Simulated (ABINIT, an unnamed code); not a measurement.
# A GW chain in ABINIT: NaTaO3 (P4/mbm), part 3 of 3

Aim: the G0W0 gap of NaTaO3 (P4/mbm) on LDA, step by step.

ABINIT 10.8.3; LDA and many-body steps on it, plane waves. Known limits of the many-body steps: not at the basis limit; no spin-orbit coupling; coarse k mesh.

So far. Step 4 (Empty states on the mesh, 2×2×4 mesh, 441 bands): On this mesh the gap is 2.260 eV. Step 5 (Screening, 2×2×4 mesh, 401 bands, screening to 217.7 eV): Local fields lower ε∞ by 5 %. On a Γ-centred mesh this coarse the value itself is usually too large, while a short band sum pulls it down.

**6. Self-energy, 2×2×4 mesh, 401 bands, screening to 217.7 eV**

The self-energy is evaluated for the states that the input lists, and the levels follow from it, in one-shot runs by the linearised quasiparticle equation.

This step: G0W0 on LDA, plane waves, norm-conserving pseudopotentials.

File run.abi:

```
acell 3*1.0 Angstrom
rprim 
  5.550300000000 0.000000000000 0.000000000000
  0.000000000000 5.550300000000 0.000000000000
  0.000000000000 0.000000000000 3.933500000000
ntypat 3
znucl 11 73 8
natom 10
typat 1 1 2 2 3 3 3 3 3 3
xred 
  0.000000000000 0.500000000000 0.500000000000
  0.500000000000 0.000000000000 0.500000000000
  0.000000000000 0.000000000000 0.000000000000
  0.500000000000 0.500000000000 0.000000000000
  0.000000000000 0.000000000000 0.500000000000
  0.500000000000 0.500000000000 0.500000000000
  0.274100000000 0.774100000000 0.000000000000
  0.225900000000 0.274100000000 0.000000000000
  0.725900000000 0.225900000000 0.000000000000
  0.774100000000 0.725900000000 0.000000000000
pp_dirpath "pseudos"
pseudos "Na.upf, Ta.upf, O.upf"
ecut 38
ngkpt 2 2 4
nshiftk 1
shiftk 0 0 0
kptopt 1
chksymbreak 0
istwfk *1
occopt 1
irdwfk 1
optdriver 4
nband 401
gwcalctyp 0
ecutsigx 38
symsigma 1
nkptgw 2
kptgw 
  0.0000000000 0.0000000000 0.5000000000
  0.0000000000 0.0000000000 0.0000000000
bdgw 
  39 43
  38 42
ecuteps 8
irdscr 1
ppmodel 1
indata_prefix "in"
outdata_prefix "out"
tmpdata_prefix "tmp"
```

The run is started by

```bash
$ OMP_NUM_THREADS=1 mpirun -n 4 abinit run.abi > log
```

Numbers of over 12 decimals in the logs are rounded to 6 here.

What it wrote:

```text
.Version 10.8.3 of ABINIT. v10.8.2 released Aug 2026.

 Symmetries : space group P4/m b m (#127); Bravais tP (primitive tetrag.)
[... echo of the input left out ...]
== DATASET  1 ==================================================================
-   mpi_nproc: 4, omp_nthreads: 1 (-1 if OMP is not activated)

--- !DatasetInfo
iteration_state: {dtset: 1, }
dimensions: {natom: 10, nkpt: 9, mband: 401, nsppol: 1, nspinor: 1, nspden: 1, mpw: 9180, }
cutoff_energies: {ecut:  38.0, pawecutdg:  -1.0, }
electrons: {nelect:   8.00000000E+01, charge:   0.00000000E+00, occopt:   1.00000000E+00, tsmear:   1.00000000E-02, }

 SIGMA: Calculation of the GW corrections

 Based on a program developped by R.W. Godby, V. Olevano, G. Onida, and L. Reining.
 Incorporated in ABINIT by V. Olevano, G.-M. Rignanese, and M. Torrent.
.Using double precision arithmetic ; gwpc =  8

[... cell and pseudopotentials left out ...]
--------------------------------------------------------------------------------

 ==== K-mesh for the wavefunctions ====
 Number of points in the irreducible wedge :     9
[... list of points left out ...]
 Together with 16 symmetry operations and time-reversal symmetry
 yields    16 points in the full Brillouin Zone.

 ==== Q-mesh for screening function ====
 Number of points in the irreducible wedge :     9
[... list of points left out ...]
 Together with 16 symmetry operations and time-reversal symmetry
 yields    16 points in the full Brillouin Zone.

 vcoul_init : cutoff-mode = AUXILIARY_FUNCTION
 q-points for optical limit:   1
     1)      0.000010    0.000020    0.000030
 setmesh: FFT mesh size selected  =    60x   60x   45
          total number of points  =       162000

 Number of electrons calculated from density =   80.0000; Expected =   80.0000
 average of density, n =  0.097832
 r_s =    1.3463
 omega_plasma =   30.1715 [eV]

 === KS Band Gaps ===
  >>>> For spin  1
   Minimum direct gap =   2.4150 [eV], located at k-point      :   0.0000  0.0000  0.0000
   Fundamental gap    =   2.2606 [eV], Top of valence bands at :   0.0000  0.0000  0.5000
                                       Bottom of conduction at :   0.0000  0.0000  0.0000
 SIGMA fundamental parameters:
 PLASMON POLE MODEL  1
 number of plane-waves for SigmaX                 9125
 number of plane-waves for SigmaC and W            889
 number of plane-waves for wavefunctions          9125
 number of bands                                   401
 number of independent spin polarizations            1
 number of spinorial components                      1
 number of k-points in IBZ                           9
 number of q-points in IBZ                           9
 number of symmetry operations                      16
 number of k-points in BZ                           16
 number of q-points in BZ                           16
 number of frequencies for dSigma/dE                 9
 frequency step for dSigma/dE [eV]                0.25
 number of omega for Sigma on real axis              0
 max omega for Sigma on real axis  [eV]           0.00
 zcut for avoiding poles [eV]                     0.10

 EPSILON^-1 parameters (SCR file):
 dimension of the eps^-1 matrix on file            889
 dimension of the eps^-1 matrix used               889
 number of plane-waves for wavefunctions          9125
 number of bands                                   401
 number of q-points in IBZ                           9
 number of frequencies                               2
 number of real frequencies                          1
 number of imag frequencies                          1

 matrix elements of self-energy operator (all in [eV])

 Perturbative Calculation

--- !SelfEnergy_ee
iteration_state: {dtset: 1, }
kpoint     : [   0.000,    0.000,    0.500, ]
spin       : 1
KS_gap     :    2.430
QP_gap     :    4.174
Delta_QP_KS:    1.744
data: !SigmaeeData |
     Band     E0 <VxcDFT>   SigX SigC(E0)      Z dSigC/dE  Sig(E)    E-E0       E
       39   4.009 -20.000 -25.023   4.448   0.769  -0.300 -20.442  -0.443   3.567
       40   4.009 -20.000 -25.023   4.448   0.769  -0.300 -20.442  -0.443   3.567
       41   6.439 -15.297  -9.155  -4.562   0.824  -0.214 -13.996   1.302   7.741
       42   9.220 -18.018 -11.819  -4.476   0.746  -0.340 -16.732   1.286  10.507
       43   9.220 -18.018 -11.819  -4.476   0.746  -0.340 -16.732   1.286  10.507

--- !SelfEnergy_ee
iteration_state: {dtset: 1, }
kpoint     : [   0.000,    0.000,    0.000, ]
spin       : 1
KS_gap     :    2.415
QP_gap     :    4.143
Delta_QP_KS:    1.728
data: !SigmaeeData |
     Band     E0 <VxcDFT>   SigX SigC(E0)      Z dSigC/dE  Sig(E)    E-E0       E
       38   3.268 -20.305 -25.441   4.445   0.778  -0.286 -20.842  -0.538   2.731
       39   3.268 -20.305 -25.441   4.445   0.778  -0.286 -20.842  -0.538   2.731
       40   3.855 -19.762 -24.951   4.541   0.770  -0.299 -20.260  -0.498   3.357
       41   6.270 -15.117  -9.309  -4.319   0.826  -0.211 -13.887   1.230   7.500
       42   6.270 -15.117  -9.309  -4.319   0.826  -0.211 -13.887   1.230   7.500

== END DATASET(S) ==============================================================
================================================================================

 -outvars: echo values of variables after computation  --------
           etotal      0.0000000000E+00
            nband         401
             nkpt           9
          spgroup         127
 [... the other variables as echoed above ...]

 Calculation completed.
```

Numbers from this step:

| Item | Value |
| --- | --- |
| G0W0 gap on the points computed | 3.933 eV |
| starting gap on the mesh | 2.260 eV |
| k of the valence top | 0, 0, 0.5 |
| k of the conduction bottom | 0, 0, 0 |
| Z at the valence top | 0.769 |
| Z at the conduction bottom | 0.826 |
| least direct G0W0 gap on the computed points | 4.143 eV |

The gap on the mesh goes from 2.26 eV to 3.93 eV, a correction of +1.67 eV.

Limits: finite bands, cutoff and mesh; no spin-orbit coupling; coarse k mesh. v1 is the top filled band, c1 the lowest empty one. The levels before and after the correction (eV, zero at the valence-band top of each column):

```tsv
	conduction bottom	valence top
Kohn-Sham	2.26	0.00
G0W0	3.93	0.00
```

```tsv
	level	energy (eV)
Kohn-Sham	(0 0 0.5) v2-v1	0.000
Kohn-Sham	(0 0 0.5) c1	2.429
Kohn-Sham	(0 0 0.5) c2-c3	5.211
Kohn-Sham	Γ v3-v2	-0.741
Kohn-Sham	Γ v1	-0.155
Kohn-Sham	Γ c1-c2	2.260
G0W0	(0 0 0.5) v2-v1	0.000
G0W0	(0 0 0.5) c1	4.174
G0W0	(0 0 0.5) c2-c3	6.940
G0W0	Γ v3-v2	-0.836
G0W0	Γ v1	-0.210
G0W0	Γ c1-c2	3.933
```

**8. Results**

```json
{
  "LDA gap": "2.26 eV, indirect",
  "G0W0 gap on the mesh": "3.93 eV",
  "GW settings": "2×2×4 mesh, 401 bands, screening to 217.7 eV, Godby-Needs plasmon pole",
  "known limits": "not at the basis limit; no spin-orbit coupling; coarse k mesh"
}
```

**Reading.** G0W0 moves the gap on the mesh from 2.26 eV to 3.93 eV (+1.67 eV), with Z of 0.77 and 0.83 at the edges. Local fields lower the RPA ε∞ on this mesh from 5.96 to 5.64; a Γ-centred mesh this coarse tends to raise both, most where the direct gap is narrow, while a short band sum lowers them. Only 2 of the mesh's irreducible points were corrected, so a valley elsewhere could overtake. Bands and cutoff are finite, so the gap is not at the basis limit. The miss can reach some tenths of an eV and take either sign; the mesh is an error of its own. In the G0W0 run levels were corrected at 2 k points alone, so a gap called «on the mesh» is the least over those, and an edge elsewhere would be missed. The 2×2×4 mesh is coarse for this cell, which bears on the long-range parts of exchange and screening. The many-body steps are scalar-relativistic: spin-orbit coupling is not in them.

[Paths, hosts, dates, memory and timing lines, banners, echoed tables and standing remarks are left out of the program output.]

[Logs are printed without paths, hosts, clocks, repeated set-up lines and the standing remarks that a program may print on its own settings, such as how far it seeks lower states.]

[Runs of the session that timed out or met a known fault of the program may be left out.]

[Hosts, paths, dates, database ids (printed as entryN), source tags and the programs' standing remarks are cut or masked in the printed files.]

[G0W0 gaps are taken among the corrected bands and points alone; a level outside them can change the order at an edge.]

[Where the unnamed code stands beside ABINIT at settings called matched, ABINIT's density can come from a denser mesh and the files from another edition; pairs whose starting gaps differed by over 0.03 eV were left out, so agreement reads better than it is.]
